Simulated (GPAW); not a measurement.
# KF (Carobbiite): plasmons and their dispersion

What would EELS show for KF (Carobbiite) at finite q?

Program: GPAW 26.7.0. Level of theory: DFT, PBE, plane-wave PAW (GPAW data sets), scalar-relativistic, RPA, finite momentum transfer. Results are calculated unless marked as measured.

Report form: the programs' logs are mostly left out.

## 1. The starting structure

It takes space group Fm-3m (No. 225, cubic). The conventional cell has a = 5.344 Å, b = 5.344 Å, c = 5.344 Å, α = 90.00°, β = 90.00°, γ = 90.00°. Nearest to K lie 6 F at 2.67 Å. F has 6 K at 2.67 Å nearest. Farther neighbours and most contacts between anions are not listed.

Structure file:

```
K F
1.0
     0.00000    2.67185    2.67185
     2.67185    0.00000    2.67185
     2.67185    2.67185    0.00000
K F
1 1
Cartesian
  0.0000 0.0000 0.0000
  2.6719 2.6719 2.6719
```

## 2. Ground state

The self-consistent density comes first; it also tells whether there is a gap, which decides the occupations and the need for a Drude term.

This step: DFT, PBE, plane-wave PAW (GPAW data sets), scalar-relativistic, ground state (GPAW 26.7.0).

gs.py reads:

```python
from ase import Atoms
from ase.dft.bandgap import bandgap
from gpaw import GPAW, PW, FermiDirac

atoms = Atoms(['K', 'F'],
              cell=[[0.000000000000, 2.671850000000, 2.671850000000],
                    [2.671850000000, 0.000000000000, 2.671850000000],
                    [2.671850000000, 2.671850000000, 0.000000000000]],
              scaled_positions=[[0.000000000000, 0.000000000000, 0.000000000000],
                                [0.500000000000, 0.500000000000, 0.500000000000]],
              pbc=[True, True, True])
atoms.calc = GPAW(mode=PW(500), xc='PBE', kpts={'size': (7, 7, 7), 'gamma': True},
                  occupations=FermiDirac(0.05), maxiter=150, txt='gs.txt')
print('energy (eV)', atoms.get_potential_energy())
print('Fermi level (eV)', atoms.calc.get_fermi_level())
print('valence electrons', atoms.calc.get_number_of_electrons())
print('gap (eV)', bandgap(atoms.calc, output=None)[0])
print('direct gap (eV)', bandgap(atoms.calc, direct=True, output=None)[0])
atoms.calc.write('gs.gpw')
```

On the command line:

```console
$ OMP_NUM_THREADS=1 python gs.py
```

Elapsed: 3.5 s, on 1 thread of Arm Neoverse V2, shared host; peak memory 0.13 GiB.

Read-outs, printed or worked out from the files:

- energy: -8.313 eV
- Fermi energy: 1.446 eV
- gap on the k-mesh: 6.176 eV
- direct gap on the mesh: 6.176 eV
- electrons: 16

There is a gap, 6.18 eV on this mesh (points off the mesh can give less).

## 3. Bands for the response

The response needs many more empty bands than the density does.

This step: DFT, PBE, plane-wave PAW (GPAW data sets), scalar-relativistic, bands at fixed density (GPAW 26.7.0).

nscf.py reads:

```python
from ase.dft.bandgap import bandgap
from gpaw import GPAW, FermiDirac

calc = GPAW('gs.gpw').fixed_density(kpts={'size': (11, 11, 11), 'gamma': True}, nbands=44, convergence={'bands': 38},
                                    occupations=FermiDirac(0.001), txt='nscf.txt')
print('gap (eV)', bandgap(calc, output=None)[0])
print('direct gap (eV)', bandgap(calc, direct=True, output=None)[0])
print('top band over the Fermi level (eV)', min(calc.get_eigenvalues(kpt=k)[37] for k in range(len(calc.get_ibz_k_points()))) - calc.get_fermi_level())
calc.write('full.gpw', mode='all')
```

On the command line:

```console
$ OMP_NUM_THREADS=1 python nscf.py
```

It took 43 s on 1 thread; peak memory 0.18 GiB.

## 4. Loss at finite momentum

At finite momentum transfer the loss function −Im 1/ε shows plasmons and single-particle transitions.

This step: DFT, PBE, plane-wave PAW (GPAW data sets), scalar-relativistic, RPA, finite momentum transfer (GPAW 26.7.0).

eels.py reads:

```python
import numpy as np
from gpaw.response.df import DielectricFunction

df = DielectricFunction('full.gpw', frequencies={'type': 'nonlinear', 'domega0': 0.03, 'omega2': 8},
                        ecut=50,
                        eta=0.15,
                        nbands=38,
                        txt='df.txt')
for i, q_c in enumerate([[0.0909090909, 0.0000000000, 0.0000000000], [0.1818181818, 0.0000000000, 0.0000000000], [0.2727272727, 0.0000000000, 0.0000000000], [0.3636363636, 0.0000000000, 0.0000000000], [0.4545454545, 0.0000000000, 0.0000000000]]):
    df.get_eels_spectrum(xc='RPA', q_c=np.array(q_c), filename=f'eels_{i}.csv')
```

On the command line:

```console
$ OMP_NUM_THREADS=1 python eels.py
```

The job ended after 39 s (1 thread; peak memory 0.22 GiB).

Read-outs, printed or worked out from the files:

```
centre of weight of the strongest loss peak in the window : 30.18 eV
```

The loss function −Im 1/ε(q,E) has structure finer than the step of the table below, so its rows give means over 1 eV, whole bins alone (the curve runs from 0 to 36 eV). Peaks (eV: height): q = 0.19 Å⁻¹ 13.7: 0.488, 19.9: 0.521, 30.1: 2.04, 32.3: 1.28; q = 0.37 Å⁻¹ 13.7: 0.468, 19.9: 0.514, 30.1: 1.99, 32.3: 1.28; q = 0.56 Å⁻¹ 13.7: 0.433, 19.9: 0.502, 30.1: 1.82, 32.3: 1.15; q = 0.74 Å⁻¹ 19.9: 0.476, 30.1: 1.62, 32.3: 1.01, 35.0: 0.866; q = 0.93 Å⁻¹ 19.9: 0.437, 30.1: 1.42, 32.3: 0.909, 35.0: 0.822.

The momentum lies along (-0.58, 0.58, 0.58). The loss function −Im 1/ε(q,E) by energy loss; means over each step:

```tsv
energy loss (eV)	q = 0.19 Å⁻¹	q = 0.37 Å⁻¹	q = 0.56 Å⁻¹	q = 0.74 Å⁻¹	q = 0.93 Å⁻¹
1	4.6e-4	4.4e-4	4.1e-4	3.8e-4	3.4e-4
2	9.8e-4	9.2e-4	8.7e-4	7.9e-4	7.1e-4
3	0.00161	0.00151	0.00141	0.00128	0.00115
4	0.00251	0.00234	0.00216	0.00194	0.00172
5	0.00422	0.00381	0.00341	0.00299	0.00260
6	0.0161	0.0114	0.00765	0.00563	0.00447
7	0.0631	0.0550	0.0443	0.0314	0.0207
8	0.0939	0.0866	0.0795	0.0685	0.0557
9	0.149	0.140	0.132	0.120	0.104
10	0.244	0.235	0.229	0.220	0.207
11	0.301	0.277	0.262	0.238	0.211
12	0.339	0.311	0.307	0.292	0.272
13	0.324	0.307	0.288	0.256	0.225
14	0.395	0.387	0.369	0.340	0.307
15	0.221	0.220	0.213	0.200	0.188
16	0.302	0.301	0.293	0.276	0.252
17	0.205	0.203	0.203	0.198	0.186
18	0.184	0.181	0.179	0.174	0.168
19	0.371	0.364	0.360	0.350	0.338
20	0.429	0.420	0.410	0.389	0.360
21	0.205	0.212	0.219	0.222	0.220
22	0.272	0.263	0.257	0.246	0.236
23	0.225	0.220	0.210	0.201	0.191
24	0.211	0.215	0.218	0.225	0.230
25	0.279	0.283	0.289	0.302	0.313
26	0.408	0.427	0.441	0.457	0.462
27	0.677	0.685	0.671	0.648	0.611
28	0.720	0.730	0.711	0.686	0.653
29	0.781	0.827	0.806	0.784	0.757
30	1.57	1.56	1.44	1.31	1.18
31	0.980	0.971	0.892	0.797	0.713
32	1.06	1.06	0.953	0.839	0.759
33	0.898	0.931	0.893	0.840	0.777
34	0.691	0.728	0.700	0.664	0.627
35	0.770	0.816	0.804	0.784	0.749
```

## 5. Outcome

- centre of weight of the strongest loss peak in the window (loss at finite momentum, q = 0.18 per Å): 30.2 eV

What this shows: At q = 0.19 Å⁻¹ the loss function has distinct maxima near 19.9 eV, 30.1 eV, 32.2 eV and 34.8 eV. Loss at finite momentum: the centre of weight of the main loss peak, taken over the points above half height, moves from 30.2 eV at q = 0.19 Å⁻¹ to 30.1 eV at 0.74 Å⁻¹. Heights and fine structure depend on the k-mesh and the broadening typed. The window ends at 36 eV, and stronger loss can lie above it. Excitons are missing, and the PBE gap sets the onset of loss too low as a rule.

[Machine, clock and banner lines and Python warnings are left out of the logs.]

[Logs are printed without paths, hosts, clocks, repeated set-up lines and the standing remarks that a program may print on its own settings, such as how far it seeks lower states.]

[Hosts, paths, dates, database ids (printed as entryN), source tags and the programs' standing remarks are cut or masked in the printed files.]
